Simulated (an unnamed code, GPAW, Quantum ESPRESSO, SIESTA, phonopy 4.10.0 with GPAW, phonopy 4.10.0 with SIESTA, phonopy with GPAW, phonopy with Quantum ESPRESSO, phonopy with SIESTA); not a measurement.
# MgO (Periclase): zone-centre modes from displaced atoms, part 2 of 2

Wanted: relaxed cell and Γ modes of MgO (Periclase), from more than one program.

Quantum ESPRESSO 7.5; DFT LDA, scalar-relativistic, plane waves, JTH PAW pseudopotentials (first level; the others are named where they enter).

So far, highest optical zone-centre mode (no LO-TO term) (cm⁻¹): step 5 (force constants by phonopy, Quantum ESPRESSO LDA (own cell)) 412.

The database entry behind the starting cell differs from later determinations by our own check (about 0.1 % long), so it need not match the best structure at ambient conditions.

### 8. Force constants by phonopy, GPAW LDA (own cell)

Level of this step: DFT LDA, scalar-relativistic, plane waves, GPAW PAW setups (phonopy 4.10.0 with GPAW).

Contents of phonons.py:

```python
import numpy as np
import phonopy

ph = phonopy.load('phonopy_disp.yaml', produce_fc=False, is_nac=False)
f = np.load('forces.npy')
ph.forces = f - f.mean(axis=1, keepdims=True)
ph.produce_force_constants()
ph.symmetrize_force_constants()
ph.run_qpoints([[0, 0, 0]])
print('THz', np.round(ph.qpoints.frequencies[0], 3))
ph.set_irreps([0, 0, 0], degeneracy_tolerance=0.05)
ph.show_irreps()
```

Launch:

```bash
$ python phonons.py
```

Output:

```text
THz [ 0.     0.     0.    12.215 12.215 12.215]

-------------------------------
  Irreducible representations
-------------------------------
q-point: [0. 0. 0.]
Point group: m-3m
Point group at q-point: m-3m

Original rotation matrices:

     1         2         3         4         5         6
 --------  --------  --------  --------  --------  --------
  1  0  0  -1  0  0   1  1  1  -1 -1 -1   0  1  0   0 -1  0
  0  1  0   0 -1  0   0  0 -1   0  0  1   1  0  0  -1  0  0
  0  0  1   0  0 -1  -1  0  0   1  0  0  -1 -1 -1   1  1  1

     7         8         9        10        11        12
 --------  --------  --------  --------  --------  --------
  0  0 -1   0  0  1  -1 -1 -1   1  1  1   0 -1  0   0  1  0
  1  1  1  -1 -1 -1   0  0  1   0  0 -1  -1  0  0   1  0  0
  0 -1  0   0  1  0   0  1  0   0 -1  0   0  0 -1   0  0  1

    13        14        15        16        17        18
 --------  --------  --------  --------  --------  --------
  0  0  1   0  0 -1  -1  0  0   1  0  0   0  0  1   0  0 -1
 -1 -1 -1   1  1  1   0 -1  0   0  1  0   1  0  0  -1  0  0
  1  0  0  -1  0  0   1  1  1  -1 -1 -1   0  1  0   0 -1  0

    19        20        21        22        23        24
 --------  --------  --------  --------  --------  --------
 -1  0  0   1  0  0  -1 -1 -1   1  1  1   0 -1  0   0  1  0
  1  1  1  -1 -1 -1   0  1  0   0 -1  0   0  0 -1   0  0  1
  0  0 -1   0  0  1   1  0  0  -1  0  0   1  1  1  -1 -1 -1

    25        26        27        28        29        30
 --------  --------  --------  --------  --------  --------
  0  1  0   0 -1  0   0  0 -1   0  0  1   1  0  0  -1  0  0
 -1 -1 -1   1  1  1   0 -1  0   0  1  0   0  0  1   0  0 -1
  0  0  1   0  0 -1  -1  0  0   1  0  0  -1 -1 -1   1  1  1

    31        32        33        34        35        36
 --------  --------  --------  --------  --------  --------
  1  1  1  -1 -1 -1   0  1  0   0 -1  0   0  0 -1   0  0  1
[...]
37        38        39        40        41        42
 --------  --------  --------  --------  --------  --------
[...]
43        44        45        46        47        48
 --------  --------  --------  --------  --------  --------
[...]
Transformation matrix:

 0.000  0.500  0.500
 0.500  0.000  0.500
 0.500  0.500  0.000

Rotation matrices after transformation matrix:

     E         i        C4        S4       C4^2       sgh
 --------  --------  --------  --------  --------  --------
[...]
C4        S4       C4^2       sgh       C2        sgd
 --------  --------  --------  --------  --------  --------
[...]
C4^2       sgh       C2        sgd       C3        S6
 --------  --------  --------  --------  --------  --------
[...]
C2        sgd       C3        S6        C4        S4
 --------  --------  --------  --------  --------  --------
[...]
C3        S6        C2        sgd       C3        S6
 --------  --------  --------  --------  --------  --------
[...]
C4        S4        C3        S6        C4        S4
 --------  --------  --------  --------  --------  --------
[...]
0  1  0   0 -1  0   0  0  1   0  0 -1   0  0  1   0  0 -1
  1  0  0  -1  0  0   1  0  0  -1  0  0   0 -1  0   0  1  0

    C3        S6        C2        sgd       C3        S6
 --------  --------  --------  --------  --------  --------
  0 -1  0   0  1  0  -1  0  0   1  0  0   0 -1  0   0  1  0
  0  0  1   0  0 -1   0  0  1   0  0 -1   0  0 -1   0  0  1
 -1  0  0   1  0  0   0  1  0   0 -1  0   1  0  0  -1  0  0

    C2        sgd       C3        S6        C4        S4
 --------  --------  --------  --------  --------  --------
 -1  0  0   1  0  0   0  1  0   0 -1  0   1  0  0  -1  0  0
  0  0 -1   0  0  1   0  0 -1   0  0  1   0  0 -1   0  0  1
  0 -1  0   0  1  0  -1  0  0   1  0  0   0  1  0   0 -1  0

Character table:

  1 (  -0.000): T1u
    ( 3,   0.0) ( 3, 180.0) ( 1,   0.0) ( 1, 180.0) ( 1, 180.0) ( 1,   0.0)
    ( 1,   0.0) ( 1, 180.0) ( 1, 180.0) ( 1,   0.0) ( 1, 180.0) ( 1,   0.0)
    ( 1, 180.0) ( 1,   0.0) ( 1, 180.0) ( 1,   0.0) ( 0,   0.0) ( 0,   0.0)
    ( 1, 180.0) ( 1,   0.0) ( 0,   0.0) ( 0,   0.0) ( 1,   0.0) ( 1, 180.0)
    ( 0,   0.0) ( 0,   0.0) ( 1, 180.0) ( 1,   0.0) ( 0,   0.0) ( 0,   0.0)
    ( 1,   0.0) ( 1, 180.0) ( 0,   0.0) ( 0,   0.0) ( 1,   0.0) ( 1, 180.0)
    ( 0,   0.0) ( 0,   0.0) ( 1, 180.0) ( 1,   0.0) ( 0,   0.0) ( 0,   0.0)
    ( 1, 180.0) ( 1,   0.0) ( 0,   0.0) ( 0,   0.0) ( 1,   0.0) ( 1, 180.0)

  4 (  12.215): T1u
    ( 3,   0.0) ( 3, 180.0) ( 1,   0.0) ( 1, 180.0) ( 1, 180.0) ( 1,   0.0)
    ( 1,   0.0) ( 1, 180.0) ( 1, 180.0) ( 1,   0.0) ( 1, 180.0) ( 1,   0.0)
    ( 1, 180.0) ( 1,   0.0) ( 1, 180.0) ( 1,   0.0) ( 0,   0.0) ( 0,   0.0)
    ( 1, 180.0) ( 1,   0.0) ( 0,   0.0) ( 0,   0.0) ( 1,   0.0) ( 1, 180.0)
    ( 0,   0.0) ( 0,   0.0) ( 1, 180.0) ( 1,   0.0) ( 0,   0.0) ( 0,   0.0)
    ( 1,   0.0) ( 1, 180.0) ( 0,   0.0) ( 0,   0.0) ( 1,   0.0) ( 1, 180.0)
    ( 0,   0.0) ( 0,   0.0) ( 1, 180.0) ( 1,   0.0) ( 0,   0.0) ( 0,   0.0)
    ( 1, 180.0) ( 1,   0.0) ( 0,   0.0) ( 0,   0.0) ( 1,   0.0) ( 1, 180.0)
```

Worked out from the results:

* highest optical zone-centre mode (no LO-TO term): 407.5 cm⁻¹
* lowest optical zone-centre mode: 407.5 cm⁻¹

No LO-TO term; unit eigenvectors of the mass-weighted matrix. Modes at Γ, with each element's share of the kinetic energy:

```
mode  frequency (cm⁻¹)  symmetry  Mg %  O %
   1               0.0       T1u    60   40
   2               0.0       T1u    60   40
   3               0.0       T1u    60   40
   4             407.5       T1u    40   60
   5             407.5       T1u    40   60
   6             407.5       T1u    40   60
```

The highest optical mode goes from 412 cm⁻¹ in the first level to 407 cm⁻¹, in a cell 0.2 % smaller.

### 9. Side by side: Quantum ESPRESSO LDA JTH PAW 50 (own cell) and GPAW LDA 650 (own cell)

Both runs label their modes, so like is set beside like.

Worked out from the results:

```
root-mean-square difference : 4.38 cm⁻¹
largest difference          : 4.38 cm⁻¹
```

Optical modes, paired by symmetry label. Frequencies side by side, by row:

```
q (reciprocal lattice)  mode  Quantum ESPRESSO LDA JTH PAW 50 (own cell) (cm⁻¹)  GPAW LDA 650 (own cell) (cm⁻¹)
                 0 0 0     4                                              411.8                           407.5
                 0 0 0     5                                              411.8                           407.5
                 0 0 0     6                                              411.8                           407.5
```

The largest difference on the solved modes is 4.4 cm⁻¹, 1.1 % of the first level's highest frequency, on a mode that goes from 412 to 407 cm⁻¹.

### 10. Relaxing the cell, SIESTA LDA DZP

A level has its own equilibrium cell, which is sought here; levels that aren't relaxed below take the first one's cell. Strictly confined atomic orbitals (DZP) keep the basis small; forces then carry an error of the basis and a ripple from the real-space grid.

This step: DFT LDA, numerical atomic orbitals (DZP), PseudoDojo norm-conserving pseudopotentials converted to PSML (SIESTA 5.4.2).

Contents of relax.py:

```python
import os
import numpy as np
from ase.io import read, write
from ase.units import Rydberg
from ase.calculators.siesta import Siesta
from ase.calculators.siesta.parameters import Species
from ase.constraints import FixSymmetry
from ase.optimize import BFGS
from ase.filters import FrechetCellFilter

def calculator(label):
    return Siesta(label='siesta', directory=label, command='mpirun -n 4 siesta < PREFIX.fdf > PREFIX.out', xc='PW92', basis_set='DZP',
                  energy_shift=0.005 * Rydberg, mesh_cutoff=800 * Rydberg, spin='non-polarized', pseudo_path=os.path.abspath('pseudo'), symlink_pseudos=True,
                  species=[Species(symbol=e, basis_set='DZP', pseudopotential=e + '.psml') for e in ['Mg', 'O']],
                  fdf_arguments={'kgrid.MonkhorstPack': ['8 0 0 0.0', '0 8 0 0.0', '0 0 8 0.0'], 'SCF.DM.Tolerance': 1e-6, 'MaxSCFIterations': 200, 'SCF.MustConverge': True,
                                 'ElectronicTemperature': '0.01 eV', 'SCF.Mixer.Weight': 0.2, 'SCF.Mixer.History': 8, 'Diag.ParallelOverK': True,
                                 'Grid.CellSampling': ['0.5 0.5 0.0', '0.5 0.0 0.5', '0.0 0.5 0.5']})

atoms = read('POSCAR')
atoms.set_constraint(FixSymmetry(atoms, symprec=1e-3))
atoms.calc = calculator('relax')
opt = BFGS(FrechetCellFilter(atoms), trajectory='relax.traj')
if not opt.run(fmax=0.002, steps=80):
    raise RuntimeError('relaxation not converged')
print('cell', atoms.cell.cellpar().round(4), 'volume per atom', round(atoms.get_volume() / len(atoms), 4))
```

Contents of POSCAR:

```
Mg O 
 1.0000000000000000
     0.0000000000000000    2.0829962999999982    2.0829962999999996
     2.0829963000000005    0.0000000000000000    2.0829963000000000
     2.0829963000000005    2.0829962999999987    0.0000000000000000
 Mg  O  
   1   1
Direct
  0.0000000000000000  0.0000000000000000  0.0000000000000000
  0.5000000000000000  0.4999999999999999  0.5000000000000001
```

Launch:

```bash
$ python relax.py
```

Output:

```text
[clock times left out]
Step          Energy          fmax
BFGS:    0    -2064.963787        0.096188
BFGS:    1    -2064.964142        0.076504
BFGS:    2    -2064.964765        0.001902
cell [ 2.9557  2.9557  2.9557 60.     60.     60.    ] volume per atom 9.1293
```

Step by step:

```
step  energy less that of the first step (eV)  volume (Å³)
   1                                   0.0000        18.08
   2                                  -0.0004        18.11
   3                                  -0.0010        18.26
```

```
conventional cell, symmetrised  before  after  change
                         a (Å)   4.166  4.180  +0.3 %
                         b (Å)   4.166  4.180  +0.3 %
                         c (Å)   4.166  4.180  +0.3 %
              volume (Å³/atom)    9.04   9.13  +1.0 %
```

Final coordinates:

```
CELL_PARAMETERS angstrom
0.00000 2.09000 2.09000
2.09000 0.00000 2.09000
2.09000 2.09000 0.00000
ATOMIC_POSITIONS crystal
Mg 0.00000 0.00000 0.00000
O 0.50000 0.50000 0.50000
```

Worked out from the results:

```
volume per atom : 9.129 Å³
```

Its volume is 1.0 % above that of the first level.

### 11. Displaced cells, SIESTA LDA DZP (own cell)

Contents of forces.py:

```python
import os
import numpy as np
from ase.io import read, write
from ase.units import Rydberg
from ase.calculators.siesta import Siesta
from ase.calculators.siesta.parameters import Species
from glob import glob

def calculator(label):
    return Siesta(label='siesta', directory=label, command='mpirun -n 4 siesta < PREFIX.fdf > PREFIX.out', xc='PW92', basis_set='DZP',
                  energy_shift=0.005 * Rydberg, mesh_cutoff=800 * Rydberg, spin='non-polarized', pseudo_path=os.path.abspath('pseudo'), symlink_pseudos=True,
                  species=[Species(symbol=e, basis_set='DZP', pseudopotential=e + '.psml') for e in ['Mg', 'O']],
                  fdf_arguments={'kgrid.MonkhorstPack': ['8 0 0 0.0', '0 8 0 0.0', '0 0 8 0.0'], 'SCF.DM.Tolerance': 1e-6, 'MaxSCFIterations': 200, 'SCF.MustConverge': True,
                                 'ElectronicTemperature': '0.01 eV', 'SCF.Mixer.Weight': 0.2, 'SCF.Mixer.History': 8, 'Diag.ParallelOverK': True,
                                 'Grid.CellSampling': ['0.5 0.5 0.0', '0.5 0.0 0.5', '0.0 0.5 0.5']})

forces = []
for name in sorted(glob('POSCAR-*')):
    atoms = read(name, format='vasp')
    atoms.calc = calculator(name.replace('POSCAR', 'disp'))
    forces.append(atoms.get_forces())
    print(name, 'energy', round(atoms.get_potential_energy(), 6), 'eV  largest force', round(float(abs(forces[-1]).max()), 5), 'eV/A', flush=True)
np.save('forces.npy', np.array(forces))
```

Contents of POSCAR:

```
Mg O 
 1.0000000000000000
     0.0000000000000000    2.0900015999999986    2.0900015999999999
     2.0900016000000003    0.0000000000000000    2.0900016000000003
     2.0900016000000003    2.0900015999999990    0.0000000000000000
 Mg  O  
   1   1
Direct
  0.0000000000000000  0.0000000000000000  0.0000000000000000
  0.5000000000000000  0.4999999999999999  0.5000000000000001
```

Contents of displace.py:

```python
import phonopy
from phonopy.interface.calculator import read_crystal_structure, write_supercells_with_displacements

cell, info = read_crystal_structure('POSCAR', interface_mode='vasp')
ph = phonopy.Phonopy(cell, supercell_matrix=[1, 1, 1], primitive_matrix='P')
ph.generate_displacements(distance=0.02)
write_supercells_with_displacements('vasp', ph.supercell, ph.supercells_with_displacements)
ph.save('phonopy_disp.yaml')
print(len(ph.supercells_with_displacements), 'displaced supercells of', len(ph.supercell), 'atoms')
```

Launch:

```bash
$ python displace.py
$ python forces.py
```

Output:

```text
POSCAR-001 energy -2064.963389 eV  largest force 0.09719 eV/A
POSCAR-002 energy -2064.963394 eV  largest force 0.09736 eV/A
```

Numbers from this step:

```yaml
net_force_left_over_by_displaced_cell: 1.00e-5, 1.80e-4 eV/Å
```

The largest force component is 0.097 eV/Å.

### 12. Force constants by phonopy, SIESTA LDA DZP (own cell)

phonons.py is that of step 8.

Launch:

```bash
$ python phonons.py
```

Output:

```text
THz [ 0.     0.     0.    13.197 13.197 13.197]

-------------------------------
  Irreducible representations
-------------------------------
q-point: [0. 0. 0.]
Point group: m-3m
Point group at q-point: m-3m

Original rotation matrices:

     1         2         3         4         5         6
 --------  --------  --------  --------  --------  --------
  1  0  0  -1  0  0   1  1  1  -1 -1 -1   0  1  0   0 -1  0
  0  1  0   0 -1  0   0  0 -1   0  0  1   1  0  0  -1  0  0
  0  0  1   0  0 -1  -1  0  0   1  0  0  -1 -1 -1   1  1  1

     7         8         9        10        11        12
 --------  --------  --------  --------  --------  --------
[...]
13        14        15        16        17        18
 --------  --------  --------  --------  --------  --------
[...]
37        38        39        40        41        42
[...]
43        44        45        46        47        48
[...]
Transformation matrix:

 0.000  0.500  0.500
 0.500  0.000  0.500
 0.500  0.500  0.000

[...]
C4        S4       C4^2       sgh       C2        sgd
[...]
C4^2       sgh       C2        sgd       C3        S6
[...]
C2        sgd       C3        S6        C4        S4
[...]
C3        S6        C2        sgd       C3        S6
[...]
C4        S4        C3        S6        C4        S4
[...]
C3        S6        C2        sgd       C3        S6
 --------  --------  --------  --------  --------  --------
[...]
C2        sgd       C3        S6        C4        S4
 --------  --------  --------  --------  --------  --------
[...]
0  0 -1   0  0  1   0  0 -1   0  0  1   0  0 -1   0  0  1
  0 -1  0   0  1  0  -1  0  0   1  0  0   0  1  0   0 -1  0

Character table:

  1 (   0.000): T1u
    ( 3,   0.0) ( 3, 180.0) ( 1,   0.0) ( 1, 180.0) ( 1, 180.0) ( 1,   0.0)
    ( 1,   0.0) ( 1, 180.0) ( 1, 180.0) ( 1,   0.0) ( 1, 180.0) ( 1,   0.0)
    ( 1, 180.0) ( 1,   0.0) ( 1, 180.0) ( 1,   0.0) ( 0,   0.0) ( 0,   0.0)
[...]
4 (  13.197): T1u
[...]
( 0,   0.0) ( 0,   0.0) ( 1, 180.0) ( 1,   0.0) ( 0,   0.0) ( 0,   0.0)
    ( 1, 180.0) ( 1,   0.0) ( 0,   0.0) ( 0,   0.0) ( 1,   0.0) ( 1, 180.0)
```

Numbers from this step:

```yaml
highest_optical_zone_centre_mode_no_lo_to_term: 440.2 cm⁻¹
lowest_optical_zone_centre_mode: 440.2 cm⁻¹
```

No LO-TO term; unit eigenvectors of the mass-weighted matrix. Modes at Γ, with each element's share of the kinetic energy:

```
mode  frequency (cm⁻¹)  symmetry  Mg %  O %
   1               0.0       T1u    60   40
   2               0.0       T1u    60   40
   3               0.0       T1u    60   40
   4             440.2       T1u    40   60
   5             440.2       T1u    40   60
   6             440.2       T1u    40   60
```

The highest optical mode goes from 412 cm⁻¹ in the first level to 440 cm⁻¹, in a cell 1.0 % larger.

### 13. The two compared: Quantum ESPRESSO LDA JTH PAW 50 (own cell) and SIESTA LDA DZP (own cell)

Numbers from this step:

- root-mean-square difference: 28.36 cm⁻¹
- largest difference: 28.36 cm⁻¹

Optical modes, paired by symmetry label. Frequencies side by side, by row:

```
q (reciprocal lattice)  mode  Quantum ESPRESSO LDA JTH PAW 50 (own cell) (cm⁻¹)  SIESTA LDA DZP (own cell) (cm⁻¹)
                 0 0 0     4                                              411.8                             440.2
                 0 0 0     5                                              411.8                             440.2
                 0 0 0     6                                              411.8                             440.2
```

The largest difference on the solved modes is 28.4 cm⁻¹, 6.9 % of the first level's highest frequency, on a mode that goes from 412 to 440 cm⁻¹.

### 14. The ladder

Results are set side by side.

Optical modes at the zone centre, no LO-TO term. Levels:

```
                                     level  volume (Å³/atom)  highest (cm⁻¹)  median (cm⁻¹)  lowest optical (cm⁻¹)  imaginary modes
Quantum ESPRESSO LDA JTH PAW 50 (own cell)             9.038           411.8          411.8                  411.8                0
                   GPAW LDA 650 (own cell)             9.023           407.5          407.5                  407.5                0
                 SIESTA LDA DZP (own cell)             9.129           440.2          440.2                  440.2                0
```

The highest mode spans 407.5 to 440.2 cm⁻¹ over the rows.

### 15. Summary of results

- space group after relaxation: Fm-3m
- highest and lowest optical mode, Quantum ESPRESSO LDA JTH PAW 50 (own cell): 412 and 412 cm⁻¹
- highest and lowest optical mode, GPAW LDA 650 (own cell): 408 and 408 cm⁻¹
- highest and lowest optical mode, SIESTA LDA DZP (own cell): 440 and 440 cm⁻¹
- highest optical zone-centre mode (no LO-TO term) (first level): 411.8 cm⁻¹

In words: With Quantum ESPRESSO LDA the optical modes of MgO (Periclase) at the zone centre lie at 412 cm⁻¹, so it is stable at Γ. Without the LO-TO term the highest polar mode is the transverse one. Each in its own relaxed cell, GPAW LDA 650 misses Quantum ESPRESSO LDA JTH PAW 50 by 1.1 %, and SIESTA LDA DZP, the farthest, misses it by 6.9 % of its highest frequency (root mean square). GPAW LDA 650 (own cell) and SIESTA LDA DZP (own cell) stand 7.9 % apart by the same measure. No row of the table has an imaginary mode at the zone centre; other wavevectors were not solved. No LO-TO term was added to the displaced-cell results, so polar modes near Γ lack their splitting. These are harmonic frequencies at zero temperature: anharmonic shifts and linewidths and thermal expansion are left out. The unnamed code's run uses PAW files made for PBE under another functional.

[Host names and launcher messages were left out of these logs when they were recorded.]

[Logs are printed without paths, hosts, clocks, repeated set-up lines and the standing remarks that a program may print on its own settings, such as how far it seeks lower states.]

[Hosts, paths, dates, database ids (printed as entryN), source tags and the programs' standing remarks are cut or masked in the printed files.]
